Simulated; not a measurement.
# V_Zn-H1 (0) in a 64-atom cell of ZnSe (F-43m), part 2 of 2

How does the lattice of ZnSe (F-43m) respond to V_Zn-H1 at charge 0, and which states lie at the filling edge? The model is a cell of 64 host atoms with 1 Zn taken out and 1 H put in.

Plane-wave PAW DFT, LDA; relaxation and single points of a defect supercell.

So far. Step 2 (Relaxing the atoms, LDA): Neighbours of the added atoms: H64: Se8 1.50, Se46 2.79, Se53 2.79 Å.

## Step 3: Single point

Level of this step: plane-wave PAW DFT, LDA; single point of a neutral defect supercell on the structure relaxed with LDA.

The relaxed structure is kept and the sampling changed to a 2×2×2 shifted mesh. This run also reports how far each state near the gap is spread, and the spin density at the nuclei.

The sampling is now a 2×2×2 shifted mesh.

Contents of q0_M1.point/input.yaml:

```yaml
crystal:
  checkpoint: "../q0_M1.relax_smeared.run"
  host: checkpoint
basis:
  ecutwfc: 420
  xc_grid: 2
hamiltonian:
  xc: lda
kpoints:
  mp_grid: { grid: [2, 2, 2], shift: [0.5, 0.5, 0.5] }
magnetization:
  spin_polarized: true
  initial_magnetization: 1
  spin_locking: { lock_magnetization: hard }
scf:
  occupations: { method: fermi_dirac, width: 0.01 }
  max_iter: 100
output:
  forces: true
  eigenvalues: true
  charged_corrections:
    epsilon: 7.35
    static_epsilon: 9.84
    defect_position: [0.5, 0.5, 0.5]
  eigenstates: { localisation: true }
  populations: true
  efg: {}
  band_densities: [{ bands: [v1, v1] }, { bands: [c1, c1] }]
  write_density: true
  write_potential: true
  volumetric_format: npy
  elf: true
checkpoint:
  write: "../q0_M1.point.run"
  compress: false
  write_wavefunctions: false
  write_every: 100000
```

Run with:

```console
> dft run input.yaml --threads 4 --pin off --max-ram 14131MiB --backend cpu --events-out ev --progress --plain --runs-dir out
```

Numbers of over 12 decimals in the logs are rounded to 6 here.

What it wrote:

```text
[...]
crystal.checkpoint: the structure is that of <dir>, a `relax` run, at its step 5: its result, under lda at a charge of 0 e; 64 atoms read, 0 with a starting moment; no density is read with it (checkpoint.read); crystal.structure_sha256 for this input is
[...]
Crystal: 64 atoms, lattice volume = 1379.774 Å³
Basis set: ecut = 420 eV, 27081 PW (Γ), exchange–correlation on 150×150×150 points (8 copies of the dense FFT grid, shifted against one another)
Bands: 532, of which v1, the nominal top of the filled ones, is band 443 counted from 1 (442 counted from 0)
Symmetry: 1 space group operations
[...]
k-points: 4 of 8 (time reversal used)
[...]
Starting moments: Σ|m| = 1 μB on 64 of 64 sites
[...]
SCF iter   1: F=—  HF=-272965.414724 eV  |F-HF|=—  |Δ(HF+E_count)|=         —  Δρ=2.73e-2 (↑2.63e-2 ↓2.73e-2)  dr2=3.05e1  dr2_m=3.93e-2  M=1.000 μB ∫|m|=1.031 μB  β_m=0.30  ethr=3.10e-3  ⟨swp⟩=6.0  Hψ=16544  notcnv=0  defer=38
[...]
SCF iter  12: F=-272954.073428 eV  HF=-272954.073428 eV  |F-HF|=6.54e-8  |Δ(HF+E_count)|=   4.20e-8  Δρ=1.17e-6 (↑1.17e-6 ↓1.15e-6)  dr2=5.52e-8  dr2_m=1.66e-11  M=1.000 μB ∫|m|=1.063 μB  ethr=1.13e-11  ⟨swp⟩=15.0  Hψ=37396  notcnv=0
SCF 1 converged in 12 iterations: F = -272954.073428 eV  dr2 = 5.52e-8
[...]
SCF converged after 12 iterations
[...]
Magnetization: 1.0000 μB (443.0000 up, 442.0000 down)
Absolute magnetization: 1.0301 μB (∫|ρ↑−ρ↓|, with the PAW one-centre terms)
[...]
Per-site moments (μB) at R_I (Å): [(0.00281679, 0.992732), (0.00283062, 0.990658), (0.00282418, 0.990589), [... 61 left out ...]
Free energy (F): -272954.073428 eV
[...]
Internal energy: -272954.067212 eV  (E = F + TS)
E sigma→0 (E₀):  -272954.070320 eV
Entropy (-TS):   -0.006215 eV (-0.097 meV/atom)
Fermi energy:    6.975270 (↑ 8.155994, ↓ 6.971715) eV
[...]
--- Forces (eV/Å), atoms counted from 1 ---
  atom   1  Zn     0.00333178     0.00269460    -0.00427192
  atom   2  Zn     0.01434346    -0.00273960     0.00417848
  [... 5 atoms left out ...]
  atom   8  Se    -0.03149993    -0.03116222     0.03068814
  [... 18 atoms left out ...]
  atom  27  Zn    -0.02339956     0.02051911     0.03922851
  atom  28  Zn    -0.02477628    -0.03943788    -0.02213611
  [... 2 atoms left out ...]
  atom  31  Se     0.06526879    -0.02517215     0.02759034
  [... 14 atoms left out ...]
  atom  46  Se    -0.02459795    -0.02429354    -0.06550653
  [... 6 atoms left out ...]
  atom  53  Se    -0.02532606     0.06498792     0.02718212
  [... 3 atoms left out ...]
  atom  57  Zn     0.02387135     0.01936711    -0.02035263
  atom  58  Zn     0.02036039     0.01950311    -0.02270529
  atom  59  Zn     0.01892798     0.02287785    -0.02064004
  [... 4 atoms left out ...]
  atom  64  H      0.06684451     0.06743068    -0.06919946
  max |Σ_I F_I| component: 5.10e-6 eV/Å
--- PAW observables at the nuclei: V_zz in 10²¹ V/m², potentials from the cell's mean, atoms counted from 1 ---
  [... 14 lines on atoms farther from the defect left out ...]
  atom   8  Se V_zz =   +20.245554   η = 0.0003   by run symmetry: allowed
            electrostatic potential = -4709.249086 V   contact ρ = 261619.252194 e/Å³   contact ρ_s (e/Å³): all electrons -0.012956, valence -0.021807
  [... 36 lines on atoms farther from the defect left out ...]
  atom  27  Zn V_zz =    -2.392115   η = 0.1866   by run symmetry: allowed
[...]
atom  28  Zn V_zz =    -2.405876   η = 0.1896   by run symmetry: allowed
[...]
atom  31  Se V_zz =    -7.093719   η = 0.3350   by run symmetry: allowed
[...]
atom  46  Se V_zz =    -7.098902   η = 0.3345   by run symmetry: allowed
[...]
atom  53  Se V_zz =    -7.095522   η = 0.3339   by run symmetry: allowed
[...]
atom  57  Zn V_zz =    -2.601228   η = 0.1288   by run symmetry: allowed
[...]
atom  58  Zn V_zz =    -2.602530   η = 0.1322   by run symmetry: allowed
[...]
atom  59  Zn V_zz =    -2.597264   η = 0.1328   by run symmetry: allowed
[...]
atom  64  H  V_zz =    +1.338356   η = 0.0004   by run symmetry: allowed
[...]
--- Band table (eV; the first three rows and the last of 8) ---
[...]
[... further k-points left out ...]
--- Löwdin populations: 64 sites ---
  site symbol       q [e]    m [muB]
     0     Zn     10.7623     0.0011
     1     Zn     10.7629     0.0010
  [... 5 atoms left out ...]
     7     Se     16.5968     0.0142
  [... 18 atoms left out ...]
    26     Zn     10.7689     0.0025
    27     Zn     10.7688     0.0025
  [... 2 atoms left out ...]
    30     Se     16.9320     0.1007
  [... 14 atoms left out ...]
    45     Se     16.9320     0.0998
  [... 6 atoms left out ...]
    52     Se     16.9320     0.1006
  [... 3 atoms left out ...]
    56     Zn     10.7675     0.0018
    57     Zn     10.7676     0.0018
    58     Zn     10.7675     0.0018
  [... 4 atoms left out ...]
    63      H      0.8521    -0.0004
  spilling = 0.007372 (of n_electrons = 885.000000)
--- Band densities, each state counted as filled ---
  window                                       electrons  max residual (eV)  cut levels
  bands: [v1, v1]                    1.000000 + 1.000000             9.6e-9           2
  bands: [c1, c1]                    1.000000 + 1.000000             7.3e-5           0
```

Wall time 11 min (4 threads of Arm Neoverse V2, shared host); peak memory 8.2 GiB.

In the SCF lines HF is the Harris–Foulkes energy and dr2 the Hartree energy of the density residual, in eV; the loop may stop once dr2 is under the threshold and the program's other checks hold. Hψ counts applications of the Hamiltonian.

Under LDA at a 2×2×2 shifted mesh the largest force component on this structure is 0.07 eV/Å.

States next to the filling edge at the first k-point, on the run's own zero (eigenstates.tsv). The participation number counts the atoms that a state is spread over, of 64; bands count from 0.

```csv
spin,band,energy (eV),occupation,participation,largest share on,share
down,435,6.246,1.00,40.3,Se40,0.06
down,436,6.330,1.00,32.7,Se22,0.08
down,437,6.330,1.00,32.7,Se13,0.07
down,438,6.527,1.00,42.6,Se24,0.04
down,439,6.624,1.00,28.9,Se46,0.12
down,440,6.624,1.00,28.9,Se31,0.10
down,441,6.988,0.16,27.0,Se46,0.13
down,442,6.989,0.15,26.9,Se31,0.11
down,443,9.365,0.00,61.2,Zn19,0.02
down,444,9.622,0.00,59.3,Zn2,0.03
down,445,10.122,0.00,56.1,Zn1,0.03
up,437,6.306,1.00,33.3,Se13,0.07
up,438,6.507,1.00,42.7,Se24,0.04
up,439,6.590,1.00,28.3,Se46,0.13
up,440,6.590,1.00,28.3,Se31,0.10
up,441,6.950,1.00,31.4,Se46,0.11
up,442,6.950,1.00,31.3,Se31,0.09
up,443,9.358,0.00,61.4,Zn19,0.02
up,444,9.616,0.00,59.5,Zn2,0.03
up,445,10.116,0.00,56.2,Zn1,0.03
up,446,10.175,0.00,59.6,Zn36,0.03
up,447,10.175,0.00,59.6,Zn35,0.03
```

Valence electrons by atom (Löwdin), nearest atoms first, with the excess over far atoms of the same element, which can also hold differences between inequivalent host sites (the log counts sites from 0):

```csv
atom,distance from the centre (Å),electrons,excess
H64,1.08,0.852,-
Se31,2.24,16.932,-0.084
Se46,2.24,16.932,-0.084
Se53,2.24,16.932,-0.084
Se8,2.58,16.597,-0.419
Zn57,3.84,10.768,0.005
Zn58,3.84,10.768,0.005
Zn59,3.84,10.768,0.005
```

The largest moments in the atoms' spheres: Se31 0.05, Se53 0.05, Se46 0.05, Se29 0.02, Se55 0.02, Se30 0.02 μB.

Contact couplings A = (2/3) μ0 ge μB gN μN ρs / (2S h), for each element's most abundant magnetic isotope:

```csv
atom,isotope,distance from the centre (Å),contact spin density (e/Å³),A (MHz)
Se31,77Se,2.24,0.276,35.0
Se53,77Se,2.24,0.276,35.0
Se46,77Se,2.24,0.273,34.6
Zn57,67Zn,3.84,-0.0758,-3.1
Zn59,67Zn,3.84,-0.0758,-3.1
Zn58,67Zn,3.84,-0.0754,-3.1
Zn17,67Zn,7.85,-0.0595,-2.5
Zn9,67Zn,7.85,-0.0593,-2.5
Zn33,67Zn,7.85,-0.0593,-2.5
Zn28,67Zn,3.86,-0.0590,-2.5
```

Spin density in the ac plane at fractional y = 0.500, through the centre, with atoms of Zn within 0.45 Å of it.

Ten even steps from '_' (-0.02 × 1e-2 e/Å³) to '@' (1.62 × 1e-2 e/Å³), each cell a mean:
```
--____________________________::..__________________________..
______________________________________________________________
______________________________________________________________
______________________________________________________________
______________________________________________________________
______________++##..________________________--**::____________
______________::++..________________________--++..____________
______________________________________________________________
______________________......______..::..______________________
______________________..::::..____..::::..____________________
______________________......______........____________________
==..________________________________________________________::
::__________________________________________________________..
__________________________________..::....____________________
__________________________________..::::..____________________
______________________________________________________________
____________________________________________....______________
______________::::__________________________==@@--____________
______________....__________________________..--..____________
______________________________________________________________
______________________________________________________________
______________________________________________________________
______________________________________________________________
++..__________________________==::__________________________--
```
Columns run along a (11.1 Å), rows up along c (11.1 Å). Atoms in or near the plane, at fractional coordinates: Zn at (0.00, 0.00), Zn at (0.25, 0.25), Zn at (0.00, 0.50), Zn at (0.26, 0.75), Zn at (0.50, 0.00), Zn at (0.75, 0.26), Zn at (0.74, 0.74).

Electrostatic potential energy in the ac plane at fractional y = 0.500, through the centre, with atoms of Zn within 0.45 Å of it. With pseudopotentials it is smooth inside the atoms' cores, unlike the true potential.

Values in eV, 13 rows by 16 columns, each cell a mean:
```
-21   2  11  12  12  11   7 -15 -21   2  11  12  12  11   6 -16
  9  10  10  10   9  10  10   9   9  10  10  10  10  10  10   9
 12  11   8 -11 -19   1  10  12  12  11   6 -14 -15   5  11  12
 12  11   7 -20 -29  -4  11  12  12  11   3 -25 -27   1  11  12
 10  10   9   6   4   8  10  12  12  10   9   4   3   9  10  10
-11   5  10  11  12  11  11  12  12  11  11  12  12  11   8  -7
-30  -3  11  12  12  12  11  10  12  12  12  12  12  11   4 -26
 -2   8  10  11  11  11  10   9  11  11  10  11  11  10   9   1
 11  11   9   2   0   8  10  11  12  10   8  -1  -4   7  10  11
 12  11   4 -26 -29  -1  11  12  12  11   4 -26 -30  -2  11  12
 12  11   7 -10 -13   5  10  11  12  11   8  -5  -8   6  11  11
  6   9  10  10  10  10   9   7   5   9  10  10  11  10   9   7
-26   0  11  12  12  11   6 -21 -27  -1  11  12  12  11   5 -22
```
Columns run along a (11.1 Å; values clipped at the 3rd and 97th percentile), rows up along c (11.1 Å). Atoms in or near the plane, at fractional coordinates: Zn at (0.00, 0.00), Zn at (0.25, 0.25), Zn at (0.00, 0.50), Zn at (0.26, 0.75), Zn at (0.50, 0.00), Zn at (0.75, 0.26), Zn at (0.74, 0.74).

Valence density in the ac plane at fractional y = 0.500, through the centre, with atoms of Zn within 0.45 Å of it. It is the smooth field of the valence electrons, not physical close to the nuclei.

Ten steps, logarithmic in the rise over the least value, from '0' (0 e/Å³) to '9' (29 e/Å³), each cell a mean:
```
8521000000001258741000000000137
3211000000001123211000000000112
0000000000001000000100000001100
0000001111110000000011111100000
0000012443100000000012343110000
0000014896210000000013896210000
0000013785210000000013796210000
0000011232110000000011332110000
0000100111111000000111111010000
1111000000011000000100000000111
5311000000000000000000000000124
9621000000000000000000000000148
8521000000000000000000000000137
3210000000000000000000000000112
0000000000000000001110000001000
0000011111000000000111111110000
0000012442100000000012464210000
0000025984100000000013897310000
0000025884100000000012675210000
0000012332100000000011222100000
0000111110000000000110000000000
1111000000000111111000000000111
5311000000000135421000000000124
9621000000001269841000000000148
```
Columns run along a (11.1 Å), rows up along c (11.1 Å). Atoms in or near the plane, at fractional coordinates: Zn at (0.00, 0.00), Zn at (0.25, 0.25), Zn at (0.00, 0.50), Zn at (0.26, 0.75), Zn at (0.50, 0.00), Zn at (0.75, 0.26), Zn at (0.74, 0.74).

From the caveats of place-levels on the LDA run of this state at a 2×2×2 shifted mesh, each cut to its opening words:

- charge 0 (1 μB): its displacements don't fall off away from the defect: farther atoms stand 0.017 Å off the host's places

## Step 4: What came out

- charge: 0
- total moment: 1.00 μB, locked in the input
- energy gained in the first finished relaxation of this state as set up: 0.96 eV, from the start as set up
- largest displacement from the places given at the start: 0.17 Å
- atoms nearest to the centre: H 1.08, Se 2.24, Se 2.24, Se 2.24, Se 2.58, Zn 3.84, Zn 3.84, Zn 3.84, Zn 3.86, Zn 3.86, Zn 3.87, Zn 3.87, Zn 3.87, Zn 3.87 Å
- states at the filling edge: filled in part
- largest moment in an atom's sphere: 0.05 μB on Se31; 2 others come within a tenth of that

**Reading.** At charge 0 the cell relaxes by 0.96 eV from its start (a figure that depends in part on that start) in its first finished relaxation; after the last one (LDA) atoms stand up to 0.17 Å from the places given at the start. place-levels (LDA) holds charge 0 at 1 μB, and puts (0/−1) at 0.11 eV above the valence top, with a gap of 1.25 eV. The energy fell by 0.964 eV from the randomly displaced start; against the sites as typed, Se8 ends farthest off, by 0.17 Å, once the mean shift is taken out. Under LDA at a 2×2×2 shifted mesh, some levels at the filling edge are filled in part, under a smearing of 0.01 eV. Under LDA the spin or a carrier reads as spread out; as far as it is, those hyperfine couplings shrink as the cell grows and aren't those of a centre alone. Limits: LDA makes the gap too small and tends to spread out bound carriers.

[Logs are printed without paths, hosts, clocks, repeated set-up lines and the standing remarks that a program may print on its own settings, such as how far it seeks lower states.]

[Hosts, paths, dates, database ids (printed as entryN), source tags and the programs' standing remarks are cut or masked in the printed files.]

[A defect's name tells the site on which it was built; relaxed atoms can leave that site.]

[For some hosts the program warned that the k-mesh of the response run may be too coarse for force constants and the static dielectric constant; such warnings are not shown here.]
